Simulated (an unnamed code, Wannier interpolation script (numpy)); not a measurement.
**Strain and the Hall conductivities of Os**

How sensitive is the Hall response of Os to the lattice?

Calculated with the unnamed code; PBE, plane waves, spinors with spin–orbit coupling; Wannier interpolation.

## Step 1: The structure

It takes space group P6_3/mmc (No. 194, hexagonal). The conventional cell has a = 2.734 Å, b = 2.734 Å, c = 4.320 Å, α = 90.00°, β = 90.00°, γ = 120.00°. Nearest to Os lie 12 Os at 2.68 to 2.73 Å.

The cell is taken from the Crystallography Open Database. 

## Step 2: SCF on spinors, the unnamed code

A spin Hall current needs spin–orbit coupling here, so the states are spinors from the start. The run fixes the density and the energy scale for the windows of the Wannier step. A path through the zone is solved too, as a test for the model.

File input.yaml:

```yaml
crystal:
  lattice:
    - [2.7341, 0.0, 0.0]
    - [-1.36705, 2.3678000565, 0.0]
    - [0.0, 0.0, 4.3197]
  atoms:
    - { symbol: Os, position: [0.3333333333, 0.6666666667, 0.25] }
    - { symbol: Os, position: [0.6666666667, 0.3333333333, 0.75] }
kpoints:
  mp_grid: { grid: [9, 9, 5] }
  band_path:
    path:
      - [0.0, 0.0, 0.0]
      - [0.5, 0.0, 0.0]
      - [0.3333333333, 0.3333333333, 0.0]
      - [0.0, 0.0, 0.0]
      - [0.0, 0.0, 0.5]
      - [0.5, 0.0, 0.5]
    npoints: 15
scf:
  occupations: { method: fermi_dirac, width: 0.05 }
  n_extra_bands: 22
  max_iter: 120
hamiltonian:
  xc: pbe
magnetization:
  noncollinear: true
  spin_orbit: true
output:
  write_bands: true
  eigenvalues: true
checkpoint:
  write: ck
```

On the command line:

```
> dft run input.yaml --threads 4 --pin off --max-ram 9216MiB --backend cpu --events-out ev --progress --plain --runs-dir out
```

Numbers of over 12 decimals in the logs are rounded to 6 here.

The program printed:

```text
scf.n_extra_bands = 22 over 32 filled bands (N_el = 32.0): the run solves 54 bands
Engine: dft, x86_64-unknown-linux-gnu
Pseudopotentials: kind: paw_fr
Pseudopotential: Os, paw_fr, valence charge 16, recommended cutoff 420 eV (normal), Os.paw#standard-fr
Functional definition: PBE
  parameter kappa = 0.804
  parameter beta = 0.066725
  exchange = pbe_x(kappa = kappa, mu = beta*pi^2/3)
[...]
k-point 0: bands = [... 28 lower, 24.2629, 24.2629, 24.5174, 24.5174, 24.8832, 24.8832, 25.9391, 25.9391, ... 18 higher]
  k-point 1: bands = [... 28 lower, 23.8757, 23.8757, 24.6220, 24.6220, 25.1688, 25.1688, 25.4289, 25.4289, ... 18 higher]
  k-point 2: bands = [... 28 lower, 23.0564, 23.0564, 23.3840, 23.3840, 26.3744, 26.3744, 26.5993, 26.5993, ... 18 higher]
  k-point 35: bands = [... 28 lower, 24.4093, 24.4093, 25.3336, 25.3336, 27.6989, 27.6989, 27.7873, 27.7873, ... 18 higher]
[key lines of the parts left out:]
SCF converged after 7 iterations
Magnetization: |M| = 0.0000 μB,  M = (+0.0000, +0.0000, +0.0000) μB
Free energy (F): -22827.686051 eV
Fermi energy:    26.251767 eV
```

It took 4.3 s on 4 threads of Intel Xeon Platinum 8488C (Sapphire Rapids), shared host; peak memory 0.49 GiB; 16 s of CPU time.

Numbers from this step:

| Item | Value |
| --- | --- |
| Fermi energy | 26.25 eV |

The run, held to time reversal, converged; its Fermi energy lies at 26.25 eV on this program's zero.

## Step 3: Overlaps and projections

The dense sums are done on a tight-binding model made from this coarse mesh. The frozen window covers the Fermi energy, where the model has to be best; the outer window reaches high to give the trial orbitals states to project on.

Trial orbitals: Os 6s, Os 6p and Os 5d (36 spinor functions). The windows are counted from the Fermi energy of the run before: outer to 42.9 eV above it, frozen to 3.0 eV.

input.yaml, the sections that differ from step 2:

```yaml
kpoints:
  mp_grid: { grid: [9, 9, 5] }
checkpoint:
  read: ck
output:
  wannier:
    kmesh: [6, 6, 3]
    projections:
      - { species: Os, l: s, shell: 6 }
      - { species: Os, l: p, shell: 6 }
      - { species: Os, l: d, shell: 5 }
    seedname: w
    disentanglement:
      window: [14.96, 69.12]
      frozen_window: [14.96, 29.25]
      conv_tol: 1.0e-07
      mix: 1.0
    minimise: true
    conv_tol: 1.0e-05
    max_iter: 1500
    write_tb: true
# crystal, scf, hamiltonian, magnetization: as in step 2
```

The program printed:

```text
Os: the file doesn't list 6p, so it is added from the neutral free atom; the dataset's partial waves leave at most 5.1e-3 of an orbital's norm unspanned inside its sphere
[...]
Crystal: 2 atoms, lattice volume = 27.965 Å³
Basis set: ecut = 420 eV, 537 PW (Γ)
Bands: 54, of which v1, the nominal top of the filled ones, is band 32 counted from 1 (31 counted from 0)
[...]
WARN: <dir> 4962 periodic images of 4864 elements of H(R) lie 4.88e-4 to 1.95e-3 Å beyond their element's nearest image, near the 9.77e-4 Å window within which an element is shared among its images; whether they share it moves the interpolated H(k) by 8.3e-2 eV (Frobenius norm, root mean square over the Brillouin zone); at the model's own mesh points H(k) does not change
[key lines of the parts left out:]
SCF converged after 2 iterations
Magnetization: |M| = 0.0000 μB,  M = (+0.0000, +0.0000, +0.0000) μB
Free energy (F): -22827.686051 eV
Fermi energy:    26.251759 eV
```

It took 33 s on 4 threads; peak memory 0.88 GiB.

Numbers from this step:

* gauge-invariant spread: 30.67 Å²
* total spread: 39.27 Å²
* line searches of the spread: 69
* subspace iterations: 856
* mean miss of frozen states between mesh points: 0.003887 eV

## Step 4: Sums over the zone

Now the model is summed over the zone. Several meshes show the convergence; the finer ones use the symmetry of the state to skip equivalent points.

A script picks the subspace from the projections, lowers the spread by a short descent, and takes spin and orbital operators from the orthonormalised projections. Pairs of states closer than 0.02 eV are damped in the spin and orbital sums (the key broadening serves the optics alone). Meshes are rounded to multiples of the Wannier mesh, and the results are averaged over the point group, which imposes its zeros and equalities. The tops of the windows are set anew from the energies on the Wannier mesh. 

File berry.in:

```
seed = w
model = projections
fermi_energy = 26.25177
temperature = 100
threads = 4
electrons = 16
meshes = 30 30 15  60 60 30  90 90 45
reduce_mesh = true
outer_window = 14.96 68.44
frozen_window = 14.96 29.25
subspace_iterations = 15
spread_steps = 150
start = atomic
broadening = 0.2
bands_file = bands.tsv
path = 0 0 0  0.5 0 0  0.33333333 0.33333333 0  0 0 0  0 0 0.5  0.5 0 0.5
check_window = 1.5
```

On the command line:

```
> python berry.py berry.in
```

The program printed:

```text
Wannier interpolation of Berry-phase quantities

 bands 88, functions 36, k-points 108 (6 6 3), neighbours 8
 states in the outer window: 64 to 70; frozen: 20 to 24
 subspace: Omega_I = 31.0950 A^2 after 15 iterations; least singular value of the projections 5.26e-02; spread descent 150 steps; share on the trial orbitals 0.9896
 total spread 40.3419 A^2
   n      centre (A)                     spread (A^2)
   1   -0.1891    2.0520    0.9810     1.1090
   2    0.1881    2.0501    0.9802     1.1091
   3    1.5572    0.3162    3.1406     1.1092
   4    1.1802    0.3189    3.1390     1.1091
   5   -0.0261    1.8816    1.6157     1.1882
   6    0.0368    1.8822    1.6161     1.1851
[...]
sums are averaged over 48 operations of the point group (24 with time reversal)
 Fermi level of the model for 16 electrons at 100 K: 26.1401 eV (-112 meV from the typed one)

 bands on the path within 1.5 eV of the Fermi level: miss against the run's own, r.m.s. 19.9 meV, largest 180 meV (667 levels)
 model ready after 49 s

 anomalous Hall conductivity at the Fermi level (S/cm)
   mesh            T = 0: yz          zx          xy    |  T: yz          zx          xy       seconds   points summed
   30   30   15          0.0         0.0         0.0  |         0.0         0.0         0.0      17.8     13500
   60   60   30          0.0         0.0         0.0  |         0.0         0.0         0.0       9.4      9072
   90   90   45          0.0         0.0         0.0  |         0.0         0.0         0.0      25.5     23328
 mesh 30 30 15: spin Hall z:xy x:yz y:zx     -57.3    -273.4    -155.8; orbital    5586.7    6609.7    5435.5; Nernst   0.000   0.000   0.000
 mesh 60 60 30: spin Hall z:xy x:yz y:zx     -31.2    -287.6    -104.8; orbital    5587.9    6579.4    5388.9; Nernst   0.000   0.000   0.000
 mesh 90 90 45: spin Hall z:xy x:yz y:zx     -51.2    -258.0    -108.9; orbital    5590.4    6574.2    5389.7; Nernst   0.000   0.000   0.000
 largest part removed by the averaging on the shifted mesh 30 30 15 (noise of model and mesh): ahc 9, shc 50, ohc 65

 at the Fermi level, T = 100 K: states below 16.001, density of states 1.249 /eV a cell
[...]
plasma energies xx yy zz (eV):    7.148    7.148    9.797
[...]
spin Hall conductivity ((hbar/e) S/cm); rows current, columns field
   x         0.0        0.0        0.0
             0.0        0.0     -258.0
             0.0      108.9        0.0
   y         0.0        0.0      258.0
             0.0        0.0        0.0
          -108.9        0.0        0.0
   z         0.0      -51.2        0.0
            51.2        0.0        0.0
             0.0        0.0        0.0
 orbital (atom-centred) Hall conductivity ((hbar/e) S/cm); rows current, columns field
   x         0.0        0.0        0.0
             0.0        0.0     6574.2
             0.0    -5389.7        0.0
   y         0.0        0.0    -6574.2
             0.0        0.0        0.0
          5389.7        0.0        0.0
   z         0.0     5590.4        0.0
         -5590.4        0.0        0.0
             0.0        0.0        0.0
[...]
done after 101 s
```

Run time: 1.7 min. Hardware: 4 threads; peak memory 0.55 GiB.

Counting electrons on the dense mesh moves the Fermi energy by -112 meV from the typed one; the mesh and smearing of the self-consistent run and the miss of the model all enter. All sums of the script use the moved value.

The model follows the run's bands within 1.5 eV of the Fermi energy to 20 meV r.m.s. and 180 meV at worst, inside the 50 and 400 meV that were set as limits.

On the meshes from coarse to fine the spin Hall component z:xy at 100 K reads -57, -31 and -51 (hbar/e) S/cm. The last step changes it by about 39 %, so the sum is not converged.

T = 100 K, mesh [90, 90, 45]. Table of spin Hall conductivity by shift of the Fermi energy, zero at the neutral filling; values in (hbar/e) S/cm:

```tsv
shift of the Fermi energy (eV)	z:xy	x:yz	y:zx
-1.50	-206	-318	-376
-1.40	-139	-225	-301
-1.35	-92.5	-131	-256
-1.25	125	95.5	-77
-1.20	152	150	-57
-1.10	76.5	70.6	38
-1.00	-57.5	-92.1	-35.6
-0.95	-114	-140	-69.7
-0.85	-203	-259	-133
-0.75	-278	-337	-178
-0.70	-287	-296	-205
-0.60	-307	-334	-204
-0.55	-293	-319	-180
-0.45	-279	-331	-171
-0.35	-238	-408	-182
-0.30	-217	-334	-151
-0.20	-162	-350	-161
-0.10	-110	-256	-151
-0.05	-81.8	-290	-146
0.00	-51.2	-258	-109
0.05	-26.8	-259	-148
0.10	-6	-256	-132
0.20	51.8	-249	-138
0.30	114	-209	-55.7
0.35	146	-171	-65
0.45	232	-46.6	63.2
0.55	340	193	209
0.60	361	179	249
0.70	382	114	301
0.75	408	35	334
0.85	434	-18.7	394
0.95	542	134	625
1.00	566	3.6	671
1.10	582	-97.3	539
1.20	472	-364	455
1.25	412	-389	456
1.35	329	-159	589
1.40	330	-33.9	630
1.50	344	161	721
```

## Step 5: Self-consistent run, the unnamed code

The cell is changed (axial strain +0.040, counted from the unstrained cell), and the chain is run anew.

The cell differs from the one that the last finished run ended in (a 2.734 → 2.681 Å, b 2.734 → 2.681 Å, c 4.320 → 4.492 Å).

input.yaml, the sections that differ from step 3:

```yaml
crystal:
  lattice:
    - [2.68100563, 0.0, 0.0]
    - [-1.34050281, 2.32181898, 0.0]
    - [0.0, 0.0, 4.492488]
  atoms:
    - { symbol: Os, position: [0.3333333333, 0.6666666667, 0.25] }
    - { symbol: Os, position: [0.6666666667, 0.3333333333, 0.75] }
kpoints:
  mp_grid: { grid: [9, 9, 5] }
  band_path:
    path:
      - [0.0, 0.0, 0.0]
      - [0.5000000005, 6.0e-10, 0.0]
      - [0.3333333337, 0.3333333336, 0.0]
      - [0.0, 0.0, 0.0]
      - [0.0, 0.0, 0.5]
      - [0.5000000005, 6.0e-10, 0.5]
    npoints: 15
output:
  write_bands: true
  eigenvalues: true
checkpoint:
  write: ck
# scf, hamiltonian, magnetization: as in step 3
```

On the command line:

```
> dft run input.yaml --threads 4 --pin off --max-ram 9216MiB --backend cpu --events-out ev --progress --plain --runs-dir out
```

The program printed:

```text
[...]
Crystal: 2 atoms, lattice volume = 27.965 Å³
Basis set: ecut = 420 eV, 549 PW (Γ)
Bands: 54, of which v1, the nominal top of the filled ones, is band 32 counted from 1 (31 counted from 0)
Symmetry: 24 space group operations + 24 with time reversal
[...]
k-points: 36 of 405
Projection manifold: j_resolved (fully-relativistic pseudo-atomic orbitals)
[...]
k-point 0: bands = [... 28 lower, 24.1967, 24.1967, 24.9570, 24.9570, 25.3122, 25.3122, 25.4126, 25.4126, ... 18 higher]
  k-point 1: bands = [... 28 lower, 23.8864, 23.8864, 24.1882, 24.1882, 25.4541, 25.4541, 25.8246, 25.8246, ... 18 higher]
  k-point 2: bands = [... 28 lower, 23.2926, 23.2926, 23.5540, 23.5540, 26.4247, 26.4247, 26.7503, 26.7503, ... 18 higher]
  k-point 35: bands = [... 28 lower, 24.2749, 24.2749, 25.1407, 25.1407, 27.8216, 27.8216, 27.9261, 27.9261, ... 18 higher]
[key lines of the parts left out:]
SCF converged after 7 iterations
Magnetization: |M| = 0.0000 μB,  M = (+0.0000, +0.0000, +0.0000) μB
Free energy (F): -22827.552522 eV
Fermi energy:    26.314355 eV
```

Wall time 5.3 s (4 threads); peak memory 0.49 GiB; 19 s of CPU time.

Numbers from this step:

```yaml
fermi_energy: 26.31 eV
```

The run, held to time reversal, converged; its Fermi energy lies at 26.31 eV on this program's zero.

## Step 6: Overlaps and projections

The Wannier step is made anew for this run.

Trial orbitals: Os 6s, Os 6p and Os 5d (36 spinor functions). The windows are counted from the Fermi energy of the run before: outer to 42.9 eV above it, frozen to 3.0 eV.

input.yaml, the sections that differ from step 5:

```yaml
kpoints:
  mp_grid: { grid: [9, 9, 5] }
checkpoint:
  read: ck
output:
  wannier:
    kmesh: [6, 6, 3]
    projections:
      - { species: Os, l: s, shell: 6 }
      - { species: Os, l: p, shell: 6 }
      - { species: Os, l: d, shell: 5 }
    seedname: w
    disentanglement: { window: [14.96, 69.18], frozen_window: [14.96, 29.31] }
# crystal, scf, hamiltonian, magnetization: as in step 5
```

The program printed:

```text
[...]
Crystal: 2 atoms, lattice volume = 27.965 Å³
Basis set: ecut = 420 eV, 549 PW (Γ)
Bands: 54, of which v1, the nominal top of the filled ones, is band 32 counted from 1 (31 counted from 0)
Symmetry: 24 space group operations + 24 with time reversal
[...]
k-points: 36 of 405
Projection manifold: j_resolved (fully-relativistic pseudo-atomic orbitals)
[...]
k-point 0: bands = [... 28 lower, 24.1967, 24.1967, 24.9570, 24.9570, 25.3122, 25.3122, 25.4126, 25.4126, ... 18 higher]
  k-point 1: bands = [... 28 lower, 23.8864, 23.8864, 24.1882, 24.1882, 25.4541, 25.4541, 25.8246, 25.8246, ... 18 higher]
  k-point 2: bands = [... 28 lower, 23.2926, 23.2926, 23.5540, 23.5540, 26.4247, 26.4247, 26.7503, 26.7503, ... 18 higher]
  k-point 35: bands = [... 28 lower, 24.2749, 24.2749, 25.1407, 25.1407, 27.8216, 27.8216, 27.9261, 27.9261, ... 18 higher]
[key lines of the parts left out:]
SCF converged after 2 iterations
Magnetization: |M| = 0.0000 μB,  M = (+0.0000, +0.0000, +0.0000) μB
Free energy (F): -22827.552522 eV
Fermi energy:    26.314352 eV
```

Wall time 19 s (4 threads); peak memory 0.91 GiB; 56 s of CPU time.

The run wrote the overlaps, projections and energies for the next step.

## Step 7: Berry-phase sums

The script again builds its own model from the overlaps and sums it.

File berry.in:

```
seed = w
model = projections
fermi_energy = 26.31435
temperature = 100
threads = 4
electrons = 16
meshes = 30 30 15  60 60 30  90 90 45
reduce_mesh = true
outer_window = 14.96 68.09
frozen_window = 14.96 29.31
subspace_iterations = 15
spread_steps = 150
start = atomic
l_leaves_out = 3 4  # p shells of the metals
broadening = 0.1
bands_file = bands.tsv
path = 0 0 0  0.5 6e-10 0  0.33333333 0.33333333 0  0 0 0  0 0 0.5  0.5 6e-10 0.5
check_window = 1.5
```

On the command line:

```
> python berry.py berry.in
```

The program printed:

```text
Wannier interpolation of Berry-phase quantities

 bands 86, functions 36, k-points 108 (6 6 3), neighbours 8
 states in the outer window: 62 to 68; frozen: 20 to 24
 subspace: Omega_I = 31.1569 A^2 after 15 iterations; least singular value of the projections 5.63e-02; spread descent 150 steps; share on the trial orbitals 0.9900
 total spread 40.4498 A^2
   n      centre (A)                     spread (A^2)
   1   -0.2094    2.0589    1.2799     1.1528
   2   -0.1839    2.0367    0.9815     1.1392
   3    1.5368    0.2748    3.5141     1.1337
   4    1.5251    0.2846    3.2299     1.1369
   5   -0.0015    1.9041    0.5784     1.1978
   6   -0.0437    1.9022    1.6829     1.2033
[...]
sums are averaged over 48 operations of the point group (24 with time reversal)
 Fermi level of the model for 16 electrons at 100 K: 26.1294 eV (-185 meV from the typed one)

 bands on the path within 1.5 eV of the Fermi level: miss against the run's own, r.m.s. 13.6 meV, largest 78 meV (742 levels)
 model ready after 49 s

 anomalous Hall conductivity at the Fermi level (S/cm)
   mesh            T = 0: yz          zx          xy    |  T: yz          zx          xy       seconds   points summed
   30   30   15          0.0         0.0         0.0  |         0.0         0.0         0.0      15.9     13500
   60   60   30          0.0         0.0         0.0  |         0.0         0.0         0.0       9.9      9072
   90   90   45          0.0         0.0         0.0  |         0.0         0.0         0.0      27.4     23328
 mesh 30 30 15: spin Hall z:xy x:yz y:zx    -104.8    -429.9      -6.5; orbital    4157.8    5161.7    4137.6; Nernst   0.000   0.000   0.000
 mesh 60 60 30: spin Hall z:xy x:yz y:zx    -120.6    -449.4     -69.5; orbital    4163.9    5163.1    4104.5; Nernst   0.000   0.000   0.000
 mesh 90 90 45: spin Hall z:xy x:yz y:zx    -131.4    -461.7     -67.1; orbital    4155.2    5162.3    4130.4; Nernst   0.000   0.000   0.000
 largest part removed by the averaging on the shifted mesh 30 30 15 (noise of model and mesh): ahc 6, shc 31, ohc 94

 at the Fermi level, T = 100 K: states below 15.992, density of states 1.302 /eV a cell
[...]
plasma energies xx yy zz (eV):    7.883    7.883    8.944
[...]
spin Hall conductivity ((hbar/e) S/cm); rows current, columns field
   x         0.0        0.0        0.0
             0.0        0.0     -461.7
             0.0       67.1        0.0
   y         0.0        0.0      461.7
             0.0        0.0        0.0
           -67.1        0.0        0.0
   z         0.0     -131.4        0.0
           131.4        0.0        0.0
             0.0        0.0        0.0
 orbital (atom-centred) Hall conductivity ((hbar/e) S/cm); rows current, columns field
   x         0.0        0.0        0.0
             0.0        0.0     5162.3
             0.0    -4130.4        0.0
   y         0.0        0.0    -5162.3
             0.0        0.0        0.0
          4130.4        0.0        0.0
   z         0.0     4155.2        0.0
         -4155.2        0.0        0.0
             0.0        0.0        0.0
[...]
done after 102 s
```

Wall time 1.7 min (4 threads); peak memory 0.53 GiB.

Counting electrons on the dense mesh moves the Fermi energy by -185 meV from the typed one; the mesh and smearing of the self-consistent run and the miss of the model all enter. All sums of the script use the moved value.

The model follows the run's bands within 1.5 eV of the Fermi energy to 14 meV r.m.s. and 78 meV at worst, inside the 50 and 400 meV that were set as limits.

On the meshes from coarse to fine the spin Hall component z:xy at 100 K reads -105, -121 and -131 (hbar/e) S/cm. The last step changes it by about 8 %, in the same direction as the step before and not much less, so it is still drifting.

(Part 1 of 2 ends here.)

[Logs and program files are shortened in this print: banners, set-up blocks, solver, clock and traceback lines can be left out without a mark of their own.]

[Logs are printed without paths, hosts, clocks, repeated set-up lines and the standing remarks that a program may print on its own settings, such as how far it seeks lower states.]

[Hosts, paths, dates, database ids (printed as entryN), source tags and the programs' standing remarks are cut or masked in the printed files.]

[Where a cell is said to come from a database of computed structures, the database is the Materials Project.]

[Lattice constants of own cells that a recipe calls measured were typed without a cited source.]
